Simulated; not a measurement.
# Al2O3 (R-3c): V_O, q = +1, part 2 of 3

One charge state (+1) of a vacancy in Al2O3 (R-3c), run in a cell of 80 host atoms with 1 O taken out.

Plane-wave PAW DFT, PBEsol and r2SCAN; relaxation and single points of a defect supercell at fixed charge in a uniform background.

So far: The starting structure; Geometry, PBEsol.

### Step 3. Single point on the relaxed structure

Level of this step: plane-wave PAW DFT, PBEsol; single point of a charged defect supercell on the structure relaxed with PBEsol; PAW set soft_1.

The relaxed structure is kept and the sampling changed to a 2×2×2 shifted mesh. This run also reports how far each state near the gap is spread, and the spin density at the nuclei.

The sampling is now a 2×2×2 shifted mesh.

The input, qp1_M1.point/input.yaml:

```yaml
crystal:
  checkpoint: "../qp1_M1.relax.run"
  host: checkpoint
total_charge: 1
basis:
  ecutwfc: 420
  xc_grid: 2
hamiltonian:
  xc: pbesol
  pseudopotentials: { kind: paw, paw: { folder: soft_1 }, xc_functional: pbe }
kpoints:
  mp_grid: { grid: [2, 2, 2], shift: [0.5, 0.5, 0.5] }
magnetization:
  spin_polarized: true
  initial_magnetization: 1
  spin_locking: { lock_magnetization: hard }
scf:
  occupations: { method: fermi_dirac, width: 0.01 }
  max_iter: 100
output:
  forces: true
  eigenvalues: true
  charged_corrections:
    epsilon: [3.29, 3.29, 3.26]
    static_epsilon: [9.66, 9.66, 11.75]
    defect_position: [0.625, 0.277916, 0.472084]
  eigenstates: { localisation: true }
  populations: true
  efg: {}
  band_densities: [{ bands: [v1, v1] }, { bands: [c1, c1] }]
  write_density: true
  write_potential: true
  volumetric_format: npy
checkpoint:
  read: "../qp1_M1.relax.run"
  write: "../qp1_M1.point.run"
  compress: false
  write_wavefunctions: false
  write_every: 100000
```

Started as:

```sh
$ dft run input.yaml --threads 4 --pin off --max-ram 7536MiB --backend cpu --events-out ev --progress --plain --runs-dir out
```

Numbers of over 12 decimals in the logs are rounded to 6 here.

The log of the run:

```text
[...]
crystal.checkpoint: the structure is that of <dir>, a `relax` run, at its step 5: its result, under pbesol at a charge of 1 e; 79 atoms read, 0 with a starting moment; crystal.structure_sha256 for this input is
[...]
Crystal: 79 atoms, lattice volume = 684.717 Å³
Basis set: ecut = 420 eV, 13355 PW (Γ), exchange–correlation on 144×144×144 points (8 copies of the dense FFT grid, shifted against one another)
Bands: 268, of which v1, the nominal top of the filled ones, is band 189 counted from 1 (188 counted from 0)
Symmetry: 1 space group operations
[...]
k-points: 4 of 8 (time reversal used)
[...]
Stability of the state it starts from, as read at its close in the collinear treatment: not read negative (Ritz values of 1 − χ₀K, real part plus size of imaginary part, from 1.1 to 1.6, by its mixing steps under no symmetry); [...]
Starting moments: Σ|m| = 1 μB on 79 of 79 sites; this step starts from the density that it was given
[...]
iter 1 solved again at ethr=2.99e-7 eV; its pass at ethr=3.10e-3 eV (dr2=1.13e-3 eV) is discarded
[...]
SCF iter   7: F=-43276.349990 eV  HF=-43276.349990 eV  |F-HF|=2.33e-10  |Δ(HF+E_count)|=   1.76e-8  Δρ=3.48e-7 (↑2.93e-7 ↓3.48e-7)  dr2=1.83e-9  dr2_m=1.48e-10  M=1.000 μB ∫|m|=1.027 μB  ethr=4.01e-12  ⟨swp⟩=6.6  Hψ=9276  notcnv=0
SCF 1 converged in 7 iterations: F = -43276.349990 eV  dr2 = 1.83e-9
[...]
SCF converged after 7 iterations
[...]
Magnetization: 1.0000 μB (189.0000 up, 188.0000 down)
Absolute magnetization: 1.0290 μB (∫|ρ↑−ρ↓|, with the PAW one-centre terms)
[...]
Per-site moments (μB) at R_I (Å): [(0.000141918, 0.761858), (0.019020, 0.760085), (8.268198811168251e-5, 0.765757), [... 76 left out ...]
Free energy (F): -43276.349990 eV
[...]
Internal energy: -43276.349990 eV  (E = F + TS)
E sigma→0 (E₀):  -43276.349990 eV
Fermi energy:    10.561810 (↑ 11.887354, ↓ 9.256868) eV
[...]
--- Forces (eV/Å), atoms counted from 1 ---
  atom   1  Al     0.00215859    -0.00169046     0.00817664
  atom   2  Al     0.04818853    -0.00189823     0.02006823
  [... 13 atoms left out ...]
  atom  16  O      0.00004125    -0.02653310    -0.00611744
  [... 1 atom left out ...]
  atom  18  O     -0.01392871     0.00015662    -0.01055103
  [... 22 atoms left out ...]
  atom  41  Al    -0.02027881    -0.03898496    -0.01765299
  [... 3 atoms left out ...]
  atom  45  O      0.01659347     0.00385893    -0.00825003
  [... 6 atoms left out ...]
  atom  52  Al    -0.01643588     0.02068214     0.02337808
  atom  53  Al    -0.01276891     0.02087298    -0.02300627
  [... 2 atoms left out ...]
  atom  56  O     -0.01011359    -0.01039837     0.00748243
  atom  57  O      0.00428477     0.01198889     0.00568836
  [... 21 atoms left out ...]
  atom  79  O      0.02234523    -0.01046366     0.00671077
  max |Σ_I F_I| component: 1.78e-6 eV/Å
--- PAW observables at the nuclei: V_zz in 10²¹ V/m², potentials from the cell's mean, atoms counted from 1 ---
  [... 2 lines on atoms farther from the defect left out ...]
  atom   2  Al V_zz =    +2.251407   η = 0.2688   by run symmetry: allowed
            electrostatic potential = -1231.144305 V   contact ρ = 10082.559981 e/Å³   contact ρ_s (e/Å³): all electrons +0.903690, valence +0.926671
  [... 26 lines on atoms farther from the defect left out ...]
  atom  16  O  V_zz =    -4.197879   η = 0.3488   by run symmetry: allowed
[...]
atom  18  O  V_zz =    -4.641914   η = 0.6756   by run symmetry: allowed
[...]
atom  41  Al V_zz =    +2.246868   η = 0.2697   by run symmetry: allowed
[...]
atom  45  O  V_zz =    -3.555803   η = 0.6305   by run symmetry: allowed
[...]
atom  52  Al V_zz =    +1.579253   η = 0.2390   by run symmetry: allowed
[...]
atom  53  Al V_zz =    +1.576759   η = 0.2361   by run symmetry: allowed
[...]
atom  56  O  V_zz =    -3.557142   η = 0.6298   by run symmetry: allowed
[...]
atom  57  O  V_zz =    -4.639825   η = 0.6763   by run symmetry: allowed
[...]
atom  79  O  V_zz =    -4.193703   η = 0.3493   by run symmetry: allowed
[...]
F Makov-Payne    = n/a  (the rows are of the electrons' constant alone; dft place-levels tells what screens the charge)
[...]
--- Band table (eV; the first three rows and the last of 8) ---
[...]
[... further k-points left out ...]
--- Löwdin populations: 79 sites ---
  site symbol       q [e]    m [muB]
     0     Al      1.7346     0.0014
     1     Al      1.8432     0.2105
  [... 13 atoms left out ...]
    15      O      6.7591     0.0291
  [... 1 atom left out ...]
    17      O      6.7588     0.0291
  [... 22 atoms left out ...]
    40     Al      1.8437     0.2111
  [... 3 atoms left out ...]
    44      O      6.7682     0.0143
  [... 6 atoms left out ...]
    51     Al      1.7840     0.1056
    52     Al      1.7841     0.1057
  [... 2 atoms left out ...]
    55      O      6.7682     0.0143
    56      O      6.7589     0.0292
  [... 21 atoms left out ...]
    78      O      6.7591     0.0291
  spilling = 0.007940 (of n_electrons = 377.000000)
--- Band densities, each state counted as filled ---
  window                                       electrons  max residual (eV)  cut levels
  bands: [v1, v1]                    1.000000 + 1.000000             3.8e-4           0
  bands: [c1, c1]                    1.000000 + 1.000000             1.3e-4           0
```

It took 2.5 min on 4 threads of Arm Neoverse V1, shared host; peak memory 3.7 GiB; 9.3 min of CPU time.

The column dr2 measures how far the density is from self-consistency, as an energy; F and HF (Harris–Foulkes) agree once it is small.

Under PBEsol at a 2×2×2 shifted mesh the largest force component on this structure is 0.05 eV/Å.

States next to the filling edge at the first k-point, on the run's own zero (eigenstates.tsv). The participation number counts the atoms that a state is spread over, of 79; bands count from 0.

| spin | band | energy (eV) | occupation | participation | largest share on | share |
| --- | --- | --- | --- | --- | --- | --- |
| down | 182 | 7.114 | 1.00 | 33.3 | O38 | 0.07 |
| down | 183 | 7.121 | 1.00 | 36.7 | O35 | 0.06 |
| down | 184 | 7.154 | 1.00 | 42.4 | O5 | 0.04 |
| down | 185 | 7.168 | 1.00 | 33.7 | O74 | 0.06 |
| down | 186 | 7.313 | 1.00 | 43.8 | O39 | 0.04 |
| down | 187 | 7.318 | 1.00 | 47.1 | O69 | 0.03 |
| down | 188 | 11.191 | 0.00 | 11.0 | Al41 | 0.17 |
| down | 189 | 13.968 | 0.00 | 75.8 | Al41 | 0.02 |
| down | 190 | 14.934 | 0.00 | 16.7 | Al2 | 0.15 |
| down | 191 | 15.292 | 0.00 | 34.5 | Al2 | 0.09 |
| down | 192 | 15.384 | 0.00 | 20.2 | Al41 | 0.10 |
| up | 183 | 7.117 | 1.00 | 38.5 | O35 | 0.06 |
| up | 184 | 7.147 | 1.00 | 41.7 | O66 | 0.04 |
| up | 185 | 7.163 | 1.00 | 33.4 | O74 | 0.06 |
| up | 186 | 7.308 | 1.00 | 43.1 | O39 | 0.04 |
| up | 187 | 7.312 | 1.00 | 46.4 | O69 | 0.03 |
| up | 188 | 9.825 | 1.00 | 10.4 | Al41 | 0.18 |
| up | 189 | 13.842 | 0.00 | 61.2 | Al2 | 0.05 |
| up | 190 | 14.280 | 0.00 | 11.7 | Al2 | 0.19 |
| up | 191 | 14.742 | 0.00 | 12.6 | Al53 | 0.14 |
| up | 192 | 15.072 | 0.00 | 37.1 | Al52 | 0.06 |
| up | 193 | 15.615 | 0.00 | 44.1 | Al52 | 0.07 |

Under PBEsol at the first k-point of a 2×2×2 shifted mesh, the highest filled state is spin up, spread over 10 of 79 atoms, and the lowest empty one, 1.37 eV above it, is spin down, spread over 11 of 79 atoms.

Löwdin populations of the atoms near the centre, and their excess over far atoms of the same element, which can also hold differences between inequivalent host sites (the log counts sites from 0):

| atom | distance from the centre (Å) | electrons | excess |
| --- | --- | --- | --- |
| Al41 | 1.97 | 1.844 | 0.106 |
| Al2 | 1.98 | 1.843 | 0.106 |
| Al53 | 2.07 | 1.784 | 0.046 |
| Al52 | 2.08 | 1.784 | 0.046 |
| O79 | 2.46 | 6.759 | -0.009 |
| O16 | 2.47 | 6.759 | -0.009 |
| O57 | 2.60 | 6.759 | -0.010 |
| O18 | 2.60 | 6.759 | -0.010 |

The atoms' spheres hold 0.28 of the 1 μB, none over 0.03 μB.

Isotropic hyperfine couplings from the contact spin densities (Fermi contact term with core polarisation, no dipolar part), the largest:

| atom | isotope | distance from the centre (Å) | contact spin density (e/Å³) | A (MHz) |
| --- | --- | --- | --- | --- |
| Al41 | 27Al | 1.97 | 0.909 | 157.0 |
| Al2 | 27Al | 1.98 | 0.904 | 156.1 |
| Al53 | 27Al | 2.07 | 0.212 | 36.7 |
| Al52 | 27Al | 2.08 | 0.211 | 36.5 |
| O57 | 17O | 2.60 | 0.275 | -24.7 |
| O18 | 17O | 2.60 | 0.275 | -24.7 |
| O79 | 17O | 2.46 | 0.247 | -22.2 |
| O16 | 17O | 2.47 | 0.247 | -22.2 |
| O64 | 17O | 2.71 | 0.151 | -13.6 |
| O47 | 17O | 2.71 | 0.151 | -13.5 |

Spin density in the ac plane at fractional y = 0.278, through the centre, with atoms of Al and O within 0.45 Å of it.

Ten even steps from '_' (0.00 e/Å³) to '@' (0.10 e/Å³), each cell a mean:
```
__________________________________________________________
__________________________________________________________
__________________________________________________________
__________________________________________________________
__________________________________________________________
__________________________________________________________
__________________________________________________________
__________________________________________________________
______________________________......______________________
__________________________..::--------..__________________
__________________________..--++******==::________________
____________________..::__..==##%%%%%%##++::____..________
______________________..____::++%%@@@@@@%%++::____________
______________________________::++##%%@@@@%%++..__________
________________________________::--++**##%%**::__________
____________________________________::--==++++::__________
________________________________________..::::..__________
__________________________________________________________
__________________________________________________________
__________________________________________________________
__________________________________________________________
__________________________________________________________
__________________________________________________________
__________________________________________________________
```
Columns run along a (10.3 Å), rows up along c (10.3 Å). Atoms in or near the plane, at fractional coordinates: Al at (0.32, 0.32), O at (0.38, 0.03), O at (0.12, 0.47), Al at (0.32, 0.82), O at (0.38, 0.53), O at (0.13, 0.97), Al at (0.83, 0.32), O at (0.87, 0.03), Al at (0.82, 0.83), O at (0.87, 0.53), O at (0.62, 0.97).

Electrostatic potential energy in the ac plane at fractional y = 0.278, through the centre, with atoms of Al and O within 0.45 Å of it. With pseudopotentials it is smooth inside the atoms' cores, unlike the true potential.

Ten even steps from '_' (-24 eV) to '@' (13 eV), each cell a mean:
```
%%##::____::##%%%%##::::++%%%%%%==______++%%%%%%++::--##%%
%%%%##::__..****++++####%%%%%%%%%%++..__--**++++**####%%%%
@@@@@@@@##**##++++++++**%%@@@@@@@@@@%%**##**++++++++##%%@@
@@@@@@@@@@@@@@**++####++**%%@@@@@@@@@@@@@@%%++**%%**++##@@
%%%%@@@@@@@@@@%%**++**++++##%%%%@@@@@@@@@@@@##++****==**%%
%%####@@@@@@@@@@%%##++++++##%%####%%@@@@@@@@@@%%**++++**%%
%%##**##%%@@@@@@@@@@%%####%%%%%%##**##%%@@@@@@@@@@%%##%%%%
@@%%**++**##@@@@@@@@@@@@@@@@@@%%##**++**%%@@@@@@@@@@@@@@@@
@@%%##++++**##@@@@@@@@@@@@@@@@@@%%##++++##%%@@@@@@@@@@@@@@
@@@@%%##****##%%@@%%@@@@@@@@@@@@@@%%##**##%%%%%%@@@@@@@@@@
@@##++**####%%%%##--==##%%@@@@@@@@@@%%%%%%%%%%==--**%%%%%%
%%++____::##%%%%%%::__::**%%%%@@@@@@@@@@%%%%%%++__..++%%%%
%%##::____::##%%%%##--::++%%%%%%@@@@@@@@@@%%%%%%==..--##%%
%%%%##::__..****++++####%%%%%%%%@@@@@@@@@@##**++**####%%%%
@@@@@@@@##**##++++++++**%%@@@@@@@@@@@@@@@@##++==++++**%%@@
@@@@@@@@@@@@%%**++####++**%%@@@@@@@@@@@@@@%%**++##**++##%%
%%%%@@@@@@@@@@%%**++**++++##%%%%@@@@@@@@@@@@%%++++**++++%%
%%####%%@@@@@@@@%%##++++++##%%%%##%%@@@@@@@@@@%%**++==++##
%%##**##%%@@@@@@@@@@%%####%%%%%%##**##%%@@@@@@@@@@%%####%%
@@%%**++**##@@@@@@@@@@@@@@@@@@%%##++++**%%@@@@@@@@@@@@@@@@
@@%%##++++**##@@@@@@@@@@@@@@@@@@%%**++++**%%@@@@@@@@@@@@@@
@@@@%%##**++##%%@@@@@@@@@@@@@@@@@@%%**++**%%@@%%@@@@@@@@@@
@@%%++**####%%%%##--==##%%%%@@%%**++######%%%%++--++%%%%@@
%%++____::##%%%%%%::__::##%%%%%%::____++%%%%%%++____==%%%%
```
Columns run along a (10.3 Å; values clipped at the 3rd and 97th percentile), rows up along c (10.3 Å). Atoms in or near the plane, at fractional coordinates: Al at (0.32, 0.32), O at (0.38, 0.03), O at (0.12, 0.47), Al at (0.32, 0.82), O at (0.38, 0.53), O at (0.13, 0.97), Al at (0.83, 0.32), O at (0.87, 0.03), Al at (0.82, 0.83), O at (0.87, 0.53), O at (0.62, 0.97).

[end of part 2 of 3]

[Logs are printed without paths, hosts, clocks, repeated set-up lines and the standing remarks that a program may print on its own settings, such as how far it seeks lower states.]

[Hosts, paths, dates, database ids (printed as entryN), source tags and the programs' standing remarks are cut or masked in the printed files.]

[A defect's name tells the site on which it was built; relaxed atoms can leave that site.]

[For some hosts the program warned that the k-mesh of the response run may be too coarse for force constants and the static dielectric constant; such warnings are not shown here.]
